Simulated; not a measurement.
**Ti_Zr in ZrO2 (Pca2_1), charge −1**

One charge state (−1) of a substitutional impurity in ZrO2 (Pca2_1), run in a cell of 96 host atoms with 1 Zr taken out and 1 Ti put in.

Method: plane-wave PAW DFT, PBEsol; relaxation and single points of a defect supercell at fixed charge in a uniform background.

**1. The starting structure**

The cell holds 96 atoms: 31 Zr, 64 O and 1 Ti. Its edges and angles: a = 10.514 Å, b = 11.386 Å, c = 10.141 Å, α = 90.0°, β = 90.0°, γ = 62.5°. It derives from ZrO2 (space group Pca2_1). Nearest the centre at fractional (0.551, 0.366, 0.624): Ti79 at 0.00 Å, O93 at 2.03 Å, O87 at 2.13 Å, O95 at 2.13 Å, O42 at 2.15 Å, O36 at 2.15 Å, O92 at 2.24 Å, O34 at 2.25 Å. The cell carries charge −1.

Screening for the image-charge correction: ε∞ = (5.41, 5.73, 5.43), ε0 = (22.67, 29.02, 27.41), computed on the host (DFPT, PBEsol).

The cell's shortest repeat is 10.1 Å.

Spin is on, and the cell's moment is fixed at 1 μB.

**2. Relaxation, PBEsol**

Each atom starts 0.05 Å or so off its site in a random direction. Forces are taken at one point at (¼, ¼, ¼). The cell holds 1 electron more than the neutral one, with a uniform background that keeps it neutral on the whole. The electron count is odd, so at least one spin is unpaired; this run locks the moment at 1 μB.

Input file qm1_M1.relax/input.yaml:

```yaml
crystal:
  lattice:
    - [10.51374464, 0.0, 0.0]
    - [5.25687232, 10.1001496, 0.0]
    - [0.0, 0.0, 10.14110943]
  atoms:
    - { symbol: Zr, position: [0.08243083, 0.86641349, 0.37366261] }
    - { symbol: Zr, position: [0.33243083, 0.36641349, 0.37366261] }
[... 1 atom line left out ...]
    - { symbol: Zr, position: [0.44884432, 0.63358651, 0.37366261] }
[... 5 atom lines left out ...]
    - { symbol: O, position: [0.5004575, 0.23094175, 0.25003859] }
[... 1 atom line left out ...]
    - { symbol: O, position: [0.45105873, 0.46502243, 0.30429929] }
    - { symbol: O, position: [0.16608115, 0.53497757, 0.30429929] }
[... 4 atom lines left out ...]
    - { symbol: O, position: [0.33391885, 0.46502243, 0.05429929] }
[... 7 atom lines left out ...]
    - { symbol: Zr, position: [0.33243083, 0.36641349, 0.87366261] }
[... 1 atom line left out ...]
    - { symbol: Zr, position: [0.44884432, 0.63358651, 0.87366261] }
    - { symbol: Zr, position: [0.16756917, 0.63358651, 0.62366261] }
    - { symbol: Zr, position: [0.41756917, 0.13358651, 0.62366261] }
[... 2 atom lines left out ...]
    - { symbol: O, position: [0.2504575, 0.73094175, 0.75003859] }
    - { symbol: O, position: [0.5004575, 0.23094175, 0.75003859] }
[... 1 atom line left out ...]
    - { symbol: O, position: [0.45105873, 0.46502243, 0.80429929] }
    - { symbol: O, position: [0.16608115, 0.53497757, 0.80429929] }
[... 1 atom line left out ...]
    - { symbol: O, position: [0.23139925, 0.26905825, 0.75003859] }
    - { symbol: O, position: [0.48139925, 0.76905825, 0.75003859] }
[... 1 atom line left out ...]
    - { symbol: O, position: [0.33391885, 0.46502243, 0.55429929] }
[... 1 atom line left out ...]
    - { symbol: O, position: [0.2495425, 0.26905825, 0.50003859] }
    - { symbol: O, position: [0.04894127, 0.53497757, 0.55429929] }
[... 1 atom line left out ...]
    - { symbol: O, position: [0.01860075, 0.23094175, 0.50003859] }
    - { symbol: O, position: [0.26860075, 0.73094175, 0.50003859] }
[... 1 atom line left out ...]
    - { symbol: Zr, position: [0.83243083, 0.36641349, 0.37366261] }
    - { symbol: Zr, position: [0.69884432, 0.13358651, 0.37366261] }
[... 9 atom lines left out ...]
    - { symbol: O, position: [0.66608115, 0.53497757, 0.30429929] }
[... 1 atom line left out ...]
    - { symbol: O, position: [0.73139925, 0.26905825, 0.25003859] }
[... 4 atom lines left out ...]
    - { symbol: O, position: [0.7495425, 0.26905825, 3.859e-05] }
    - { symbol: O, position: [0.54894127, 0.53497757, 0.05429929] }
[... 1 atom line left out ...]
    - { symbol: O, position: [0.51860075, 0.23094175, 3.859e-05] }
[... 2 atom lines left out ...]
    - { symbol: Zr, position: [0.83243083, 0.36641349, 0.87366261] }
    - { symbol: Zr, position: [0.69884432, 0.13358651, 0.87366261] }
[... 1 atom line left out ...]
    - { symbol: Zr, position: [0.66756917, 0.63358651, 0.62366261] }
    - { symbol: Zr, position: [0.91756917, 0.13358651, 0.62366261] }
    - { symbol: Ti, position: [0.55115568, 0.36641349, 0.62366261], spin: 1.0 }
[... 2 atom lines left out ...]
    - { symbol: O, position: [1.0004575, 0.23094175, 0.75003859] }
    - { symbol: O, position: [0.70105873, 0.96502243, 0.80429929] }
[... 1 atom line left out ...]
    - { symbol: O, position: [0.66608115, 0.53497757, 0.80429929] }
    - { symbol: O, position: [0.91608115, 0.03497757, 0.80429929] }
    - { symbol: O, position: [0.73139925, 0.26905825, 0.75003859] }
[... 1 atom line left out ...]
    - { symbol: O, position: [0.58391885, 0.96502243, 0.55429929] }
    - { symbol: O, position: [0.83391885, 0.46502243, 0.55429929] }
    - { symbol: O, position: [0.4995425, 0.76905825, 0.50003859] }
    - { symbol: O, position: [0.7495425, 0.26905825, 0.50003859] }
    - { symbol: O, position: [0.54894127, 0.53497757, 0.55429929] }
    - { symbol: O, position: [0.79894127, 0.03497757, 0.55429929] }
    - { symbol: O, position: [0.51860075, 0.23094175, 0.50003859] }
    - { symbol: O, position: [0.76860075, 0.73094175, 0.50003859] }
  host:
    repeats: [2, 1, 2]
    atoms:
      - { symbol: Zr, position: [0.16486166, 0.86641349, 0.74732522] }
      - { symbol: Zr, position: [0.66486166, 0.36641349, 0.74732522] }
      # ... 22 more atoms of the perfect host
total_charge: -1
basis:
  ecutwfc: 420
  xc_grid: 2
hamiltonian:
  xc: pbesol
  pseudopotentials: { kind: paw, paw: { folder: soft_1 }, xc_functional: pbe }
kpoints:
  mp_grid: { grid: [1, 1, 1], shift: [0.25, 0.25, 0.25] }
magnetization:
  spin_polarized: true
  initial_magnetization: 1
  spin_locking: { lock_magnetization: hard }
scf:
  occupations: { method: fixed }
  max_iter: 80
output:
  forces: true
  charged_corrections:
    epsilon: [5.41, 5.73, 5.43]
    static_epsilon: [22.67, 29.02, 27.41]
    defect_position: [0.551156, 0.366413, 0.623663]
relax:
  f_tol: 0.02
  max_steps: 80
  random_displacement: { amplitude: 0.05, seed: 1676 }
checkpoint:
  write: "../qm1_M1.relax.run"
  compress: false
  write_wavefunctions: true
  write_every: 100000
```

The run is started by

```sh
> dft run input.yaml --threads 8 --pin off --max-ram 22609MiB --backend cpu --events-out ev --progress --plain --runs-dir out
```

Numbers of over 12 decimals in the logs are rounded to 6 here.

Output:

```text
[... repeated set-up lines and file paths are left out, and long positions are rounded to six places ...]
Engine: dft, aarch64-unknown-linux-gnu
Pseudopotentials: kind: paw
Pseudopotential: Zr, paw, valence charge 12, recommended cutoff 420 eV (normal), soft_1/Zr.paw
Pseudopotential: O, paw, valence charge 6, recommended cutoff 420 eV (normal), soft_1/O.paw
Pseudopotential: Ti, paw, valence charge 12, recommended cutoff 420 eV (normal), soft_1/Ti.paw
Functional definition: PBEsol
  exchange = pbesol_x
  correlation = pbesol_c
Crystal: 96 atoms, lattice volume = 1076.888 Å³
Basis set: ecut = 420 eV, 21045 PW (Γ), exchange–correlation on 144×160×144 points (8 copies of the dense FFT grid, shifted against one another)
Bands: 481, of which v1, the nominal top of the filled ones, is band 385 counted from 1 (384 counted from 0)
Symmetry: 1 space group operations
k-points: 1
Non-local potential: Zr, projectors of the file, l = 0: 3, l = 1: 2, l = 2: 2, l = 3: 1
Non-local potential: O, projectors of the file, l = 0: 2, l = 1: 2, l = 2: 1
Non-local potential: Ti, projectors of the file, l = 0: 3, l = 1: 2, l = 2: 3, l = 3: 1
PAW form: soft (Blöchl's): semilocal exchange-correlation on the pseudo side does not see the compensation charge
PAW frozen core: Zr, regenerated for the run's functional, and the local potential with it (the file was generated under x = pbe(κ = 0.804, μ = 0.219515), c = pbe(β = 0.066725))
PAW frozen core: O, regenerated for the run's functional, and the local potential with it (the file was generated under x = pbe(κ = 0.804, μ = 0.219515), c = pbe(β = 0.066725))
PAW frozen core: Ti, regenerated for the run's functional, and the local potential with it (the file was generated under x = pbe(κ = 0.804, μ = 0.219515), c = pbe(β = 0.066725))
PAW one-centre angular grid: Zr, 590 points (default); XC on 64 Gauss nodes
PAW one-centre angular grid: O, 110 points (default); XC on 64 Gauss nodes
PAW one-centre angular grid: Ti, 590 points (default); XC on 64 Gauss nodes
Initial density: superposition of atomic densities (chi_scale 0.1, normalization cell, long waves kept (reshape's long-wave potential 0.15 eV rms))
Starting moments: Σ|m| = 1 μB on 1 of 96 sites
Initial wavefunctions: pseudopotential atomic-orbital guess
Functional: x = pbesol(κ = 0.804, μ = 0.123457), c = pbesol(β = 0.046)
SCF iter   1: F=—  HF=-166512.758501 eV  |F-HF|=—  |Δ(HF+E_count)|=         —  Δρ=2.67e-2 (↑2.67e-2 ↓2.63e-2)  dr2=2.45e1  dr2_m=1.95e-1  M=1.000 μB ∫|m|=1.126 μB  β_m=0.30  ethr=3.10e-3  ⟨swp⟩=3.5  Hψ=2625  notcnv=0  defer=185
preconditioner: auto → Resta (q_TF=auto, 2.579 Å⁻¹)  ε∞=6.2  [insulator: Δε(μ)=0.045 eV  Ē_g=11.235 eV  n_scr=328 (ndim 8)  ℏωp=25.6 eV  f_vac=0.000  ε∞_Penn≈6.2]
spin=Collinear: Resta preconditioning applied to the charge; magnetization (m = ρ↑ − ρ↓) channel mixes plain (no charge-response kernel on spin).
SCF iter   2: F=—  HF=-166512.147850 eV  |F-HF|=—  |Δ(HF+E_count)|=   6.11e-1  Δρ=2.00e-2 (↑2.00e-2 ↓1.97e-2)  dr2=1.34e1  dr2_m=6.54e-2  M=1.000 μB ∫|m|=1.109 μB  β_m=0.65  ethr=3.10e-3  ⟨swp⟩=1.5  Hψ=1029  notcnv=0  defer=181
SCF iter   3: F=—  HF=-166512.921203 eV  |F-HF|=—  |Δ(HF+E_count)|=   7.73e-1  Δρ=2.07e-2 (↑2.07e-2 ↓5.96e-3)  dr2=1.30e1  dr2_m=7.81e-1  M=1.000 μB ∫|m|=1.142 μB  β_m=0.52  ethr=1.74e-3  ⟨swp⟩=3.0  Hψ=2609  notcnv=0  defer=180
SCF iter   4: F=—  HF=-166511.240080 eV  |F-HF|=—  |Δ(HF+E_count)|=    1.68e0  Δρ=7.46e-3 (↑7.46e-3 ↓2.55e-3)  dr2=5.12e-1  dr2_m=1.16e-1  M=1.000 μB ∫|m|=1.119 μB  β_m=0.50  ethr=1.69e-3  ⟨swp⟩=3.0  Hψ=2086  notcnv=0  defer=186
SCF iter   5: F=—  HF=-166511.242875 eV  |F-HF|=—  |Δ(HF+E_count)|=   2.80e-3  Δρ=2.01e-3 (↑2.01e-3 ↓1.72e-3)  dr2=1.34e-1  dr2_m=2.15e-3  M=1.000 μB ∫|m|=1.106 μB  β_m=0.65  ethr=6.66e-5  ⟨swp⟩=2.0  Hψ=1679  notcnv=0  defer=189
SCF iter   6: F=—  HF=-166511.298333 eV  |F-HF|=—  |Δ(HF+E_count)|=   5.55e-2  Δρ=2.30e-3 (↑2.30e-3 ↓7.69e-4)  dr2=8.35e-2  dr2_m=1.08e-2  M=1.000 μB ∫|m|=1.115 μB  β_m=0.79  ethr=1.74e-5  ⟨swp⟩=3.5  Hψ=1563  notcnv=0  defer=189
SCF iter   7: F=—  HF=-166511.301596 eV  |F-HF|=—  |Δ(HF+E_count)|=   3.26e-3  Δρ=5.89e-4 (↑5.89e-4 ↓4.09e-4)  dr2=7.75e-3  dr2_m=4.07e-4  M=1.000 μB ∫|m|=1.110 μB  β_m=0.70  ethr=1.09e-5  ⟨swp⟩=3.0  Hψ=1681  notcnv=0  defer=189
SCF iter   8: F=—  HF=-166511.303606 eV  |F-HF|=—  |Δ(HF+E_count)|=   2.01e-3  Δρ=2.38e-4 (↑2.38e-4 ↓1.10e-4)  dr2=7.35e-4  dr2_m=1.15e-4  M=1.000 μB ∫|m|=1.112 μB  β_m=0.81  ethr=1.01e-6  ⟨swp⟩=2.0  Hψ=1644  notcnv=0  defer=189
SCF iter   9: F=—  HF=-166511.303952 eV  |F-HF|=—  |Δ(HF+E_count)|=   3.46e-4  Δρ=3.02e-4 (↑3.02e-4 ↓8.53e-5)  dr2=5.70e-4  dr2_m=2.12e-4  M=1.000 μB ∫|m|=1.113 μB  β_m=0.81  ethr=9.56e-8  ⟨swp⟩=2.0  Hψ=1553  notcnv=0  defer=189
SCF iter  10: F=—  HF=-166511.303995 eV  |F-HF|=—  |Δ(HF+E_count)|=   4.29e-5  Δρ=4.61e-4 (↑4.61e-4 ↓3.64e-5)  dr2=1.02e-3  dr2_m=5.21e-4  M=1.000 μB ∫|m|=1.113 μB  β_m=0.90  ethr=7.42e-8  ⟨swp⟩=2.0  Hψ=1553  notcnv=0  defer=189
SCF iter  11: F=—  HF=-166511.304039 eV  |F-HF|=—  |Δ(HF+E_count)|=   4.40e-5  Δρ=5.18e-4 (↑5.18e-4 ↓2.35e-5)  dr2=1.28e-3  dr2_m=6.61e-4  M=1.000 μB ∫|m|=1.114 μB  β_m=0.32  ethr=7.42e-8  ⟨swp⟩=2.0  Hψ=1553  notcnv=0  defer=189
SCF iter  12: F=-166511.303991 eV  HF=-166511.304196 eV  |F-HF|=2.05e-4  |Δ(HF+E_count)|=   1.57e-4  Δρ=4.67e-4 (↑4.67e-4 ↓3.95e-5)  dr2=1.07e-3  dr2_m=5.54e-4  M=1.000 μB ∫|m|=1.114 μB  β_m=0.98  ethr=7.42e-8  ⟨swp⟩=3.0  Hψ=1590  notcnv=0  defer=189
SCF iter  13: F=-166511.303261 eV  HF=-166511.304438 eV  |F-HF|=1.18e-3  |Δ(HF+E_count)|=   2.42e-4  Δρ=8.91e-4 (↑8.91e-4 ↓7.91e-5)  dr2=3.94e-3  dr2_m=1.94e-3  M=1.000 μB ∫|m|=1.113 μB  β_m=0.49  ethr=7.42e-8  ⟨swp⟩=2.0  Hψ=1554  notcnv=0  defer=189  recentre
SCF iter  14: F=-166511.304323 eV  HF=-166511.304459 eV  |F-HF|=1.37e-4  |Δ(HF+E_count)|=   2.08e-5  Δρ=4.78e-4 (↑4.78e-4 ↓4.33e-5)  dr2=1.11e-3  dr2_m=5.93e-4  M=1.000 μB ∫|m|=1.114 μB  β_m=0.51  ethr=7.42e-8  ⟨swp⟩=2.5  Hψ=1555  notcnv=0  defer=189
SCF iter  15: F=-166511.304760 eV  HF=-166511.304880 eV  |F-HF|=1.19e-4  |Δ(HF+E_count)|=   4.21e-4  Δρ=4.01e-4 (↑4.01e-4 ↓4.36e-5)  dr2=8.46e-4  dr2_m=4.21e-4  M=1.000 μB ∫|m|=1.114 μB  β_m=1.00  ethr=7.42e-8  ⟨swp⟩=3.0  Hψ=2326  notcnv=0  defer=189
SCF iter  16: F=-166511.304235 eV  HF=-166511.304948 eV  |F-HF|=7.13e-4  |Δ(HF+E_count)|=   6.79e-5  Δρ=8.92e-4 (↑8.92e-4 ↓4.10e-5)  dr2=3.45e-3  dr2_m=1.96e-3  M=1.000 μB ∫|m|=1.114 μB  β_m=1.00  ethr=7.42e-8  ⟨swp⟩=2.0  Hψ=1732  notcnv=0  defer=189  recentre
[...]
relax step   4: F+E_penalty+E_count = -166513.40730260 eV  Δ(F+E_penalty+E_count) = -4.035e-3 eV  max|allowed force component| = 1.707e-1 eV/Å  Δτ_max = 0.0470 Å  (8 SCF iters, dr2 threshold 3.37e-6 eV, accepted)
relax step   5: F+E_penalty+E_count = -166513.41857908 eV  Δ(F+E_penalty+E_count) = -1.128e-2 eV  max|allowed force component| = 4.243e-2 eV/Å  Δτ_max = 0.0305 Å  (8 SCF iters, dr2 threshold 1.91e-6 eV, accepted)
SCF iter   1: F=—  HF=-166513.417427 eV  |F-HF|=—  |Δ(HF+E_count)|=         —  Δρ=2.39e-4 (↑2.39e-4 ↓1.37e-4)  dr2=6.07e-4  dr2_m=1.22e-4  M=1.000 μB ∫|m|=1.120 μB  β_m=0.30  ethr=7.09e-7  ⟨swp⟩=5.0  Hψ=2028  notcnv=0  defer=189
SCF iter   2: F=—  HF=-166513.417398 eV  |F-HF|=—  |Δ(HF+E_count)|=   2.90e-5  Δρ=1.58e-4 (↑1.58e-4 ↓9.72e-5)  dr2=2.82e-4  dr2_m=5.37e-5  M=1.000 μB ∫|m|=1.120 μB  β_m=0.58  ethr=7.90e-8  ⟨swp⟩=2.0  Hψ=1414  notcnv=0  defer=181
SCF iter   3: F=—  HF=-166513.417384 eV  |F-HF|=—  |Δ(HF+E_count)|=   1.45e-5  Δρ=6.14e-5 (↑6.14e-5 ↓2.64e-5)  dr2=4.70e-5  dr2_m=8.01e-6  M=1.000 μB ∫|m|=1.120 μB  β_m=0.53  ethr=3.66e-8  ⟨swp⟩=2.5  Hψ=1552  notcnv=0  defer=180
SCF iter   4: F=—  HF=-166513.419420 eV  |F-HF|=—  |Δ(HF+E_count)|=   2.04e-3  Δρ=1.78e-5 (↑1.78e-5 ↓9.37e-6)  dr2=4.30e-6  dr2_m=6.44e-7  M=1.000 μB ∫|m|=1.120 μB  β_m=0.61  ethr=6.11e-9  ⟨swp⟩=2.5  Hψ=1552  notcnv=0  defer=180
SCF iter   5: F=—  HF=-166513.419421 eV  |F-HF|=—  |Δ(HF+E_count)|=   2.66e-7  Δρ=1.27e-5 (↑1.27e-5 ↓4.64e-6)  dr2=2.07e-6  dr2_m=3.65e-7  M=1.000 μB ∫|m|=1.120 μB  β_m=0.72  ethr=5.59e-10  ⟨swp⟩=2.5  Hψ=1552  notcnv=0  defer=180
SCF iter   6: F=—  HF=-166513.419421 eV  |F-HF|=—  |Δ(HF+E_count)|=   1.14e-7  Δρ=3.97e-6 (↑3.97e-6 ↓3.42e-6)  dr2=4.07e-7  dr2_m=1.49e-8  M=1.000 μB ∫|m|=1.120 μB  β_m=0.67  ethr=2.70e-10  ⟨swp⟩=2.5  Hψ=1552  notcnv=0  defer=180
iter 7 did not close the SCF: its close was put off for a magnetic moment that had not settled (scf_convergence_deferred on its scf_iter line)
SCF iter   7: F=-166513.419421 eV  HF=-166513.419421 eV  |F-HF|=4.02e-9  |Δ(HF+E_count)|=   5.55e-8  Δρ=2.22e-6 (↑2.22e-6 ↓5.99e-7)  dr2=3.56e-8  dr2_m=1.20e-8  M=1.000 μB ∫|m|=1.120 μB  β_m=0.72  ethr=1.30e-11  ⟨swp⟩=4.0  Hψ=2707  notcnv=0
SCF iter   8: F=-166513.419421 eV  HF=-166513.419421 eV  |F-HF|=1.69e-9  |Δ(HF+E_count)|=   4.74e-9  Δρ=3.70e-7 (↑3.70e-7 ↓2.98e-7)  dr2=3.40e-9  dr2_m=1.66e-10  M=1.000 μB ∫|m|=1.120 μB  ethr=4.63e-12  ⟨swp⟩=1.0  Hψ=2522  notcnv=0
SCF 6 converged in 8 iterations: F = -166513.419421 eV  dr2 = 3.40e-9
relax step   6: F+E_penalty+E_count = -166513.41942071 eV  Δ(F+E_penalty+E_count) = -8.416e-4 eV  max|allowed force component| = 1.221e-2 eV/Å  Δτ_max = 0.0063 Å  (8 SCF iters, accepted)
NSCF: frozen V_eff on 1 k-points
the band table was solved once a step of the walk had ended and its energy, with any forces and stress, was formed, with the checks that follow a solve (3965 applications of the Hamiltonian). They found nothing against the state; [...]
SCF converged after 8 iterations
Stability checked in part: among states of this total moment the steps that led to this state did not find it unstable. No probe was made; neither looks for a lower state of another moment (fixed_total_moment; see scf.lower_state_search)
Magnetization: 1.0000 μB (385.0000 up, 384.0000 down)
Absolute magnetization: 1.1186 μB (∫|ρ↑−ρ↓|, with the PAW one-centre terms)
Spin contamination: 0.0027 ħ² per cell (⟨S²⟩ above its minimum at these occupations)
Per-site moments (μB) at R_I (Å): [(7.735534987105538e-5, 0.838281), (0.0069538, 0.845706), (0.000205457, 0.838262), [... 93 left out ...]
Free energy (F): -166513.419421 eV
Harris-Foulkes:  -166513.419421 eV  (|F-HF|=1.69e-9)
Internal energy: -166513.419421 eV  (E = F + TS)
E sigma→0 (E₀):  -166513.419421 eV
Fermi energy:    14.439878 (↑ 14.439878, ↓ 10.943279) eV
--- Per-component energies (eV) ---
  E_band       = -2529.910789
  E_kinetic    = 20929.108346
  E_local      = -37162.682115  (includes V_loc(G=0)·N_el)
  E_nonlocal   = 5710.786638
  E_hartree    = 12781.453034
  E_xc         = -9471.294133
  E_vxc        = -11694.508126  (∫ρ·V_xc dr)
  E_paw        = -101246.911227  (= ΣΔE_a)
  E_vpaw       = -5875.570086  (= ΣTr[D̂ρ^β])
  E_aug_tail   = 0.048867  (compensation charges beyond the density's cutoff)
  E_ewald      = -58061.463993
  E_core_change = 7.535162  (= ΣΔE_core)
  E_smearing   = -0.000000  (= −TS)
  E_closure    = -0.000000  (closes the sum)
  E_deformation_potential = -21.058404  (in the stress; not in F)
  Σ components = -166513.419421   (vs F -166513.419421, Δ=0.00e0)
--- Forces (eV/Å), atoms counted from 1 ---
  atom   1  Zr     0.00005319    -0.00232817     0.00415920
  atom   2  Zr     0.00757472     0.00818982     0.00668968
  [... 23 atoms left out ...]
  atom  26  Zr    -0.00101883     0.00324471    -0.00015001
  [... 7 atoms left out ...]
  atom  34  O     -0.00179631    -0.00239159     0.00525429
  [... 1 atom left out ...]
  atom  36  O      0.00159660     0.00245812    -0.00415551
  [... 5 atoms left out ...]
  atom  42  O     -0.00857916     0.00619974    -0.00320127
  [... 36 atoms left out ...]
  atom  79  Ti    -0.00465719    -0.01056549     0.00926287
  [... 5 atoms left out ...]
  atom  85  O      0.00070244    -0.00470960    -0.00208391
  [... 1 atom left out ...]
  atom  87  O      0.00300211     0.00054745     0.00447949
  [... 4 atoms left out ...]
  atom  92  O      0.00461420     0.00371292    -0.00408195
  atom  93  O      0.00697538     0.01220999    -0.00088844
  [... 1 atom left out ...]
  atom  95  O      0.00013243    -0.00905725    -0.00014103
  [... 1 atom left out ...]
  max |Σ_I F_I| component: 3.16e-6 eV/Å
--- Charged-cell corrections in eV (Makov–Payne, q = -1.000 e, ε = [22.670, 29.020, 27.410]) ---
  F (periodic)     = -166513.419421  (uncorrected; the corrections below are reported, never added to it)
  E_corr1          = +0.076570  (monopole, q²α_M/2ε̄L, of the cell on which ε is isotropic)
  F Makov-Payne    = -166513.342851  (F + E_corr1; no measured alignment; for a localised charge, not one spread in a band: unchecked)
  no potential alignment in this run, which stands beside a crystal: run the host's input off dft write-host-input, and read the two finished runs by dft place-levels (neither reads a slab, a wire or a sheet, whose cell leaves a vacuum)
--- Band table (eV) ---
  k-point 0 ↑: bands = ["-44.1277", "-36.3830", "-36.3708", "-36.3651", [... 473 left out ...] "17.7933", "17.8432", "17.9031", "17.9687"]
  k-point 0 ↓: bands = ["-43.4075", "-36.3819", "-36.3699", "-36.3637", [... 473 left out ...] "17.8192", "17.8604", "17.9141", "17.9848"]
--- Relaxed structure (6 steps of the walk, 6 accepted, 0 SCFs on fresh bases) ---
  F+E_penalty+E_count = -166513.41942071 eV   max|allowed force component| = 1.221e-2 eV/Å
  atoms:
    - { symbol: Zr, position: [0.081035, 0.867203, 0.374814] }
    - { symbol: Zr, position: [0.335229, 0.366153, 0.376820] }
    [... 23 atoms left out ...]
    - { symbol: Zr, position: [0.333571, 0.366960, 0.871439] }
    [... 7 atoms left out ...]
    - { symbol: O, position: [0.500709, 0.232960, 0.748485] }
    [... 1 atom left out ...]
    - { symbol: O, position: [0.448974, 0.466697, 0.800299] }
    [... 5 atoms left out ...]
    - { symbol: O, position: [0.335902, 0.463179, 0.555392] }
    [... 36 atoms left out ...]
    - { symbol: Ti, position: [0.544232, 0.369068, 0.626389] }
    [... 5 atoms left out ...]
    - { symbol: O, position: [0.665872, 0.537361, 0.807454] }
    [... 1 atom left out ...]
    - { symbol: O, position: [0.728478, 0.273590, 0.746028] }
    [... 4 atoms left out ...]
    - { symbol: O, position: [0.752128, 0.266274, 0.496675] }
    - { symbol: O, position: [0.553051, 0.527926, 0.556185] }
    [... 1 atom left out ...]
    - { symbol: O, position: [0.517891, 0.229492, 0.501785] }
    [... 1 atom left out ...]
```

Elapsed: 5.8 min, on 8 threads of Arm Neoverse V2, shared host; peak memory 5.6 GiB; 44 min of CPU time.

Step by step:

| step | energy less that of the first step (eV) | largest force component (eV/Å) |
| --- | --- | --- |
| 1 | 0.0000 | 2.4066 |
| 2 | -1.4952 | 0.8844 |
| 3 | -2.0973 | 0.2266 |
| 4 | -2.1013 | 0.1707 |
| 5 | -2.1126 | 0.0424 |
| 6 | -2.1134 | 0.0122 |

The atoms that moved most (Å, from the sites as typed, ahead of the random displacement, the mean shift of all atoms taken out):

```
atom      dx      dy      dz  length
 O93   0.011  -0.071   0.018   0.074
Ti79  -0.054   0.027   0.027   0.066
Zr75   0.004   0.039  -0.049   0.063
 O87  -0.002   0.046  -0.041   0.062
 Zr4   0.005  -0.037   0.040   0.055
 O12  -0.007   0.018  -0.044   0.048
 O92   0.018  -0.028  -0.035   0.048
Zr77  -0.027  -0.035   0.012   0.046
```

The largest force component ends at 0.0122 eV/Å, within the tolerance of 0.02 eV/Å. The energy fell by 2.11 eV, counted from the randomly displaced start.

Neighbours of Ti79 at the end:

```csv
atom,distance (Å)
O93,1.985
O42,2.073
O36,2.079
O87,2.112
O95,2.146
O34,2.191
O92,2.349
O85,3.308
Zr26,3.336
Zr2,3.362
```

(Continued in part 2 of 2.)

[Logs are printed without paths, hosts, clocks, repeated set-up lines and the standing remarks that a program may print on its own settings, such as how far it seeks lower states.]

[Hosts, paths, dates, database ids (printed as entryN), source tags and the programs' standing remarks are cut or masked in the printed files.]

[A defect's name tells the site on which it was built; relaxed atoms can leave that site.]

[For some hosts the program warned that the k-mesh of the response run may be too coarse for force constants and the static dielectric constant; such warnings are not shown here.]
